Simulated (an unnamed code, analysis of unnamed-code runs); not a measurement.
# monolayer B2S2O9 with N_O, part 3 of 3

We look for the structure, spin, formation energy and gap states of neutral N_O in monolayer B2S2O9. Model: a cell of 78 host atoms with 1 O taken out and 1 N put in.

unnamed code; plane-wave PAW DFT, PBEsol; supercells relaxed in a periodic cell with vacuum, the primitive cell and the final single points with the Coulomb interaction cut along the normal.

So far, gap on the k-mesh (eV): step 4 (band edges against the vacuum level) 6.99.

**6. Energies and states on the vacuum scale**

Level of this step: plane-wave PAW DFT, PBEsol, Coulomb cut-off along the normal; single point of a defect in a monolayer on the structure relaxed with PBEsol (unnamed code).

Single points with the cut-off give energies without the images along the normal, and levels against the vacuum; the images in the plane remain.

The cell differs from the one that the last finished run ended in (c 21.000 → 41.000 Å).

q0_M1.point.pbesol/input.yaml reads:

```yaml
crystal:
  lattice:
    - [8.85076636, -0.02048599, 0.0]
    - [-5.96718805, 11.11387713, 0.0]
    - [0.0, 0.0, 41.0]
  atoms:
    - { symbol: B, position: [-0.00076452, 3.202e-05, 0.53030046] }
    - { symbol: B, position: [0.46696362, 0.32281689, 0.46823222] }
    - { symbol: S, position: [0.17573458, 0.22703389, 0.55632022] }
    - { symbol: S, position: [0.29030559, 0.0962702, 0.44295723] }
    - { symbol: O, position: [0.18782927, 0.27796793, 0.58757415] }
    - { symbol: O, position: [0.33834119, 0.2284345, 0.54350509] }
    - { symbol: O, position: [0.12969036, 0.28865192, 0.52890649] }
    - { symbol: O, position: [0.04600671, 0.09426125, 0.55638006] }
    - { symbol: O, position: [0.27580629, 0.13536063, 0.41132874] }
    - { symbol: O, position: [0.12965602, 0.32483412, 0.45587419] }
    - { symbol: O, position: [0.3380249, 0.19169504, 0.4696414] }
    - { symbol: O, position: [0.42266986, 0.0521207, 0.44331357] }
    - { symbol: O, position: [0.48540647, 0.04225624, 0.49991768] }
    - { symbol: B, position: [-0.00013752, 0.33361685, 0.52998584] }
    - { symbol: B, position: [0.47058167, 0.65480759, 0.46946536] }
    - { symbol: S, position: [0.17664032, 0.55874388, 0.55666361] }
    - { symbol: S, position: [0.29075211, 0.43095349, 0.44230874] }
    - { symbol: O, position: [0.1891771, 0.60777479, 0.58819904] }
    - { symbol: O, position: [0.33740163, 0.55891602, 0.54360548] }
    - { symbol: O, position: [0.13070469, 0.6225619, 0.52982369] }
    - { symbol: O, position: [0.04443292, 0.42628943, 0.55623041] }
    - { symbol: O, position: [0.27453301, 0.47374057, 0.41129058] }
    - { symbol: O, position: [0.13329024, 0.65830352, 0.45742737] }
    - { symbol: O, position: [0.34093392, 0.52391769, 0.46966461] }
    - { symbol: O, position: [0.4181766, 0.38273448, 0.44116878] }
    - { symbol: "N", position: [0.48370626, 0.37872309, 0.50001251] }
    - { symbol: B, position: [0.00067589, 0.66724108, 0.53103316] }
    - { symbol: B, position: [0.46985033, 0.99035402, 0.46955205] }
    - { symbol: S, position: [0.17749199, 0.89403708, 0.5564774] }
    - { symbol: S, position: [0.29392334, 0.76460564, 0.44395489] }
    - { symbol: O, position: [0.19239443, 0.94609083, 0.58766909] }
    - { symbol: O, position: [0.33785507, 0.89437531, 0.54313026] }
    - { symbol: O, position: [0.12832734, 0.95487923, 0.52928932] }
    - { symbol: O, position: [0.04693832, 0.76136233, 0.55702421] }
    - { symbol: O, position: [0.27899714, 0.80566511, 0.4126149] }
    - { symbol: O, position: [0.13010571, 0.99019339, 0.45660838] }
    - { symbol: O, position: [0.3420498, 0.85886381, 0.47093805] }
    - { symbol: O, position: [0.42540509, 0.71981427, 0.44370786] }
    - { symbol: O, position: [0.48530296, 0.70452728, 0.5000867] }
    - { symbol: B, position: [0.5001426, 0.0004503, 0.53029912] }
    - { symbol: B, position: [0.96948324, 0.32376928, 0.4690955] }
    - { symbol: S, position: [0.67959665, 0.22590187, 0.5567427] }
    - { symbol: S, position: [0.79255221, 0.09828076, 0.44334792] }
    - { symbol: O, position: [0.69558501, 0.27495236, 0.58836999] }
    - { symbol: O, position: [0.83897617, 0.2262734, 0.54275664] }
    - { symbol: O, position: [0.631134, 0.28938088, 0.53015823] }
    - { symbol: O, position: [0.54717822, 0.09356483, 0.5565437] }
[... 5 lines left out ...]
    - { symbol: B, position: [0.50193301, 0.33423095, 0.53172614] }
    - { symbol: B, position: [0.97155545, 0.65760816, 0.47010455] }
    - { symbol: S, position: [0.67924881, 0.55982942, 0.55772924] }
    - { symbol: S, position: [0.79326847, 0.43380545, 0.44356158] }
[... 9 lines left out ...]
    - { symbol: B, position: [0.49991713, 0.66457408, 0.53071331] }
    - { symbol: B, position: [0.96880079, 0.98963226, 0.46945004] }
    - { symbol: S, position: [0.67578181, 0.89237529, 0.55624707] }
    - { symbol: S, position: [0.79388757, 0.76448597, 0.44360491] }
[... 1 line left out ...]
    - { symbol: O, position: [0.83750991, 0.89372514, 0.54320009] }
    - { symbol: O, position: [0.62779064, 0.9538477, 0.52904966] }
    - { symbol: O, position: [0.54516992, 0.75973602, 0.5564875] }
    - { symbol: O, position: [0.78146527, 0.8057385, 0.41214159] }
    - { symbol: O, position: [0.63173351, 0.99193114, 0.45662731] }
    - { symbol: O, position: [0.83917328, 0.85841281, 0.47059968] }
    - { symbol: O, position: [0.92655966, 0.72060366, 0.44392237] }
    - { symbol: O, position: [0.98534595, 0.70823651, 0.5005554] }
  periodic: [true, true, false]
basis:
  ecutwfc: 420
  xc_grid: 2
hamiltonian:
  xc: pbesol
kpoints:
  mp_grid: { grid: [2, 1, 1] }
magnetization:
  spin_polarized: true
  initial_magnetization: 1
  spin_locking: { lock_magnetization: hard }
scf:
  occupations: { method: fixed }
  max_iter: 60
output:
  forces: true
  eigenvalues: true
  eigenstates: { localisation: true }
  populations: true
  dos: { e_range: [-4, 4], de: 0.05, method: smearing }
checkpoint:
  write: "../q0_M1.point.pbesol.run"
  compress: false
  write_wavefunctions: false
  write_every: 100000
```

Command:

```console
dft run input.yaml --threads 4 --pin off --max-ram 15073MiB --backend cpu --events-out ev --progress --plain --runs-dir out
```

Numbers of over 12 decimals in the logs are rounded to 6 here.

The program printed:

```text
[...]
Crystal: 78 atoms, lattice volume = 4028.008 Å³
Basis set: ecut = 420 eV, 78673 PW (Γ), exchange–correlation on 120×180×576 points (8 copies of the dense FFT grid, shifted against one another)
Bands: 294, of which v1, the nominal top of the filled ones, is band 216 counted from 1 (215 counted from 0)
Symmetry: 1 space group operations
[...]
k-points: 2
[...]
Starting moments: Σ|m| = 1 μB on 78 of 78 sites
[...]
SCF iter   1: F=—  HF=-42603.817292 eV  |F-HF|=—  |Δ(HF+E_count)|=         —  Δρ=3.66e-2 (↑3.65e-2 ↓3.66e-2)  dr2=1.93e2  dr2_m=6.69e-1  M=1.000 μB ∫|m|=1.044 μB  β_m=0.30  ethr=3.10e-3  ⟨swp⟩=5.5  Hψ=5510  notcnv=0  defer=296
[...]
SCF iter  14: F=-42547.127604 eV  HF=-42547.127604 eV  |F-HF|=1.19e-9  |Δ(HF+E_count)|=   4.37e-9  Δρ=1.65e-7 (↑1.65e-7 ↓1.60e-7)  dr2=1.83e-9  dr2_m=4.59e-10  M=1.000 μB ∫|m|=1.074 μB  ethr=1.86e-12  ⟨swp⟩=5.2  Hψ=3107  notcnv=0
SCF 1 converged in 14 iterations: F = -42547.127604 eV  dr2 = 1.83e-9
[...]
SCF converged after 14 iterations
[...]
Magnetization: 1.0000 μB (216.0000 up, 215.0000 down)
Absolute magnetization: 1.0752 μB (∫|ρ↑−ρ↓|, with the PAW one-centre terms)
[...]
Per-site moments (μB) at R_I (Å): [(-1.6344622878452238e-5, 0.570051), (-0.00386236, 0.600297), (0.000308441, 0.583500), [... 75 left out ...]
Free energy (F): -42547.127604 eV
[...]
Internal energy: -42547.127604 eV  (E = F + TS)
E sigma→0 (E₀):  -42547.127604 eV
Fermi energy:    -7.990300 (↑ -8.454966, ↓ -7.990300) eV
[...]
--- Forces (eV/Å), atoms counted from 1 ---
  atom   1  B      0.00137978    -0.00296695    -0.00114608
  atom   2  B     -0.00087707    -0.00265806    -0.00862462
  [... 3 atoms left out ...]
  atom   6  O     -0.00003003     0.00054392     0.00310170
  [... 4 atoms left out ...]
  atom  11  O      0.00057624    -0.00593193    -0.00725181
  [... 12 atoms left out ...]
  atom  24  O     -0.00003846     0.00055786     0.00023644
  atom  25  O     -0.00019525    -0.00050583     0.00090182
  atom  26  N     -0.00182520     0.01637339     0.00162647
  [... 19 atoms left out ...]
  atom  46  O      0.00116950    -0.00046239     0.00161177
  [... 2 atoms left out ...]
  atom  49  O     -0.00441230    -0.00613709     0.00221086
  [... 3 atoms left out ...]
  atom  53  B      0.00045426    -0.00467948     0.00350890
  [... 6 atoms left out ...]
  atom  60  O     -0.00104772    -0.00201452    -0.00018152
  [... 18 atoms left out ...]
  max |Σ_I F_I| component: 7.52e-5 eV/Å
--- Band table (eV) ---
[...]
[... further k-points left out ...]
  ° read free of the cell's end (the report's vacuum.weakly_bound_levels)
--- Löwdin populations: 78 sites ---
  site symbol       q [e]    m [muB]
     0      B      2.3952    -0.0000
     1      B      2.4852    -0.0038
  [... 3 atoms left out ...]
     5      O      6.5287     0.0350
  [... 4 atoms left out ...]
    10      O      6.5315     0.0107
  [... 12 atoms left out ...]
    23      O      6.5326     0.0008
    24      O      6.5282     0.0039
    25      N      5.2943     0.8790
  [... 19 atoms left out ...]
    45      O      6.5313     0.0104
  [... 2 atoms left out ...]
    48      O      6.5285     0.0349
  [... 3 atoms left out ...]
    52      B      2.4852    -0.0037
  [... 6 atoms left out ...]
    59      O      6.5281     0.0042
  [... 18 atoms left out ...]
  spilling = 0.018170 (of n_electrons = 431.000000)
```

It took 4.7 min on 4 threads of Arm Neoverse V1, shared host; peak memory 12 GiB; 18 min of CPU time.

With the cut-off the largest force on the relaxed structure is 0.017 eV/Å, so the structure stays at rest.

States next to the filling edge at the first k-point, on the run's own zero (eigenstates.tsv). The participation number counts the atoms that a state is spread over, of 78; bands count from 0.

```
spin  band  energy (eV)  occupation  participation  largest share on  share
down   209       -9.611        1.00           26.4               O13   0.11
down   210       -9.600        1.00           23.9               O57   0.12
down   211       -9.586        1.00           38.2               O18   0.06
down   212       -9.539        1.00           23.8                O9   0.08
down   213       -9.503        1.00           12.6               O39   0.16
down   214       -7.990        1.00            2.1               N26   0.69
down   215       -7.041        0.00            2.0               N26   0.71
down   216       -2.479        0.00           70.2                S3   0.02
down   217       -2.020        0.00           65.9                S3   0.03
down   218       -1.722        0.00           43.3                S3   0.06
down   219       -1.697        0.00           47.6               S16   0.04
  up   210       -9.606        1.00           22.9               O57   0.10
  up   211       -9.589        1.00           39.6               O18   0.05
  up   212       -9.559        1.00           28.3                O9   0.07
  up   213       -9.511        1.00           12.6               O39   0.17
  up   214       -9.091        1.00            2.2               N26   0.66
  up   215       -8.455        1.00            2.2               N26   0.67
  up   216       -2.486        0.00           70.2                S3   0.02
  up   217       -2.024        0.00           65.7                S3   0.03
  up   218       -1.727        0.00           43.6                S3   0.06
  up   219       -1.702        0.00           47.0               S43   0.04
  up   220       -1.694        0.00           54.9                S3   0.05
```

Under PBEsol at the first k-point of a 2×1×1 Γ-centred mesh, the highest filled state is spin down, spread over 2 of 78 atoms, and the lowest empty one, 0.95 eV above it, is spin down, spread over 2 of 78 atoms.

Löwdin populations of the atoms near the centre, and their excess over far atoms of the same element, which can also hold differences between inequivalent host sites (the log counts sites from 0):

```
atom  distance from the centre (Å)  electrons  excess
 N26                          0.05      5.294       -
 B53                          1.43      2.485   0.089
  B2                          1.43      2.485   0.090
 O46                          2.39      6.531  -0.035
 O11                          2.39      6.532  -0.035
 O49                          2.44      6.529  -0.038
  O6                          2.45      6.529  -0.038
 O60                          2.49      6.528  -0.038
```

The largest moments in the atoms' spheres: N26 0.43, O6 0.03, O49 0.03, O11 0.01, O46 0.01, B2 0.00 μB.

Formation energy from total energies, with O (O2 molecule) and N (N2 molecule) as references:

```
total moment (μB)  formation energy (eV)
                1                   5.22
```

Levels in the gap that spread over about a quarter of the atoms at most (wider ones, and those within about 0.1 eV of an edge, are left out):

```
spin  occupation  above the perfect sheet's valence top (eV)  atoms it spreads over
down        1.00                                        1.48                    2.1
down        0.00                                        2.43                    2.0
  up        1.00                                        0.38                    2.2
  up        1.00                                        1.02                    2.2
```

**7. What came out**

```yaml
valence_top_of_the_perfect_sheet_below_vacuum: 9.47 eV
gap_of_the_perfect_sheet_pbesol: 6.99 eV
largest_displacement_common_shift_taken_out: 0.11 Å
atoms_nearest_to_the_centre: N 0.05, B 1.43, B 1.43, O 2.39, O 2.39, O 2.44, O 2.45, O 2.49, O 2.50 Å
formation_energy_elements_as_references_pbesol: 5.22 eV
moment_of_the_lowest_state_among_those_obtained: 1 μB
levels_over_0p1_ev_inside_the_gap_on_about_a_quarter_of_the_atoms_or_fewer: 4
```

**Reading.** Under PBEsol the neutral defect costs 5.22 eV against the perfect sheet and the elements' reference phases, with the moment held at 1 μB, the only one obtained. 4 localised Kohn–Sham levels lie inside the gap, counting those on about a quarter of the atoms or fewer and clear of the band edges; the highest filled one is 1.48 eV above the valence top; the lowest empty one is 4.55 eV below the conduction bottom. Keep in mind: the images lie 8.9 Å apart in the plane; semilocal functionals make the gap too small and spread bound carriers; Kohn–Sham levels are not transition levels, and excitons, strong in sheets, are left out; the binding of the gas molecule that sets a chemical potential is uncorrected; a free-standing sheet, no substrate.

[Logs are printed without paths, hosts, clocks, repeated set-up lines and the standing remarks that a program may print on its own settings, such as how far it seeks lower states.]

[Hosts, paths, dates, database ids (printed as entryN), source tags and the programs' standing remarks are cut or masked in the printed files.]

[Maps of the electrostatic potential energy from the unnamed code leave out the sawtooth potential of an applied field or a dipole correction, so their vacuum need not be flat.]
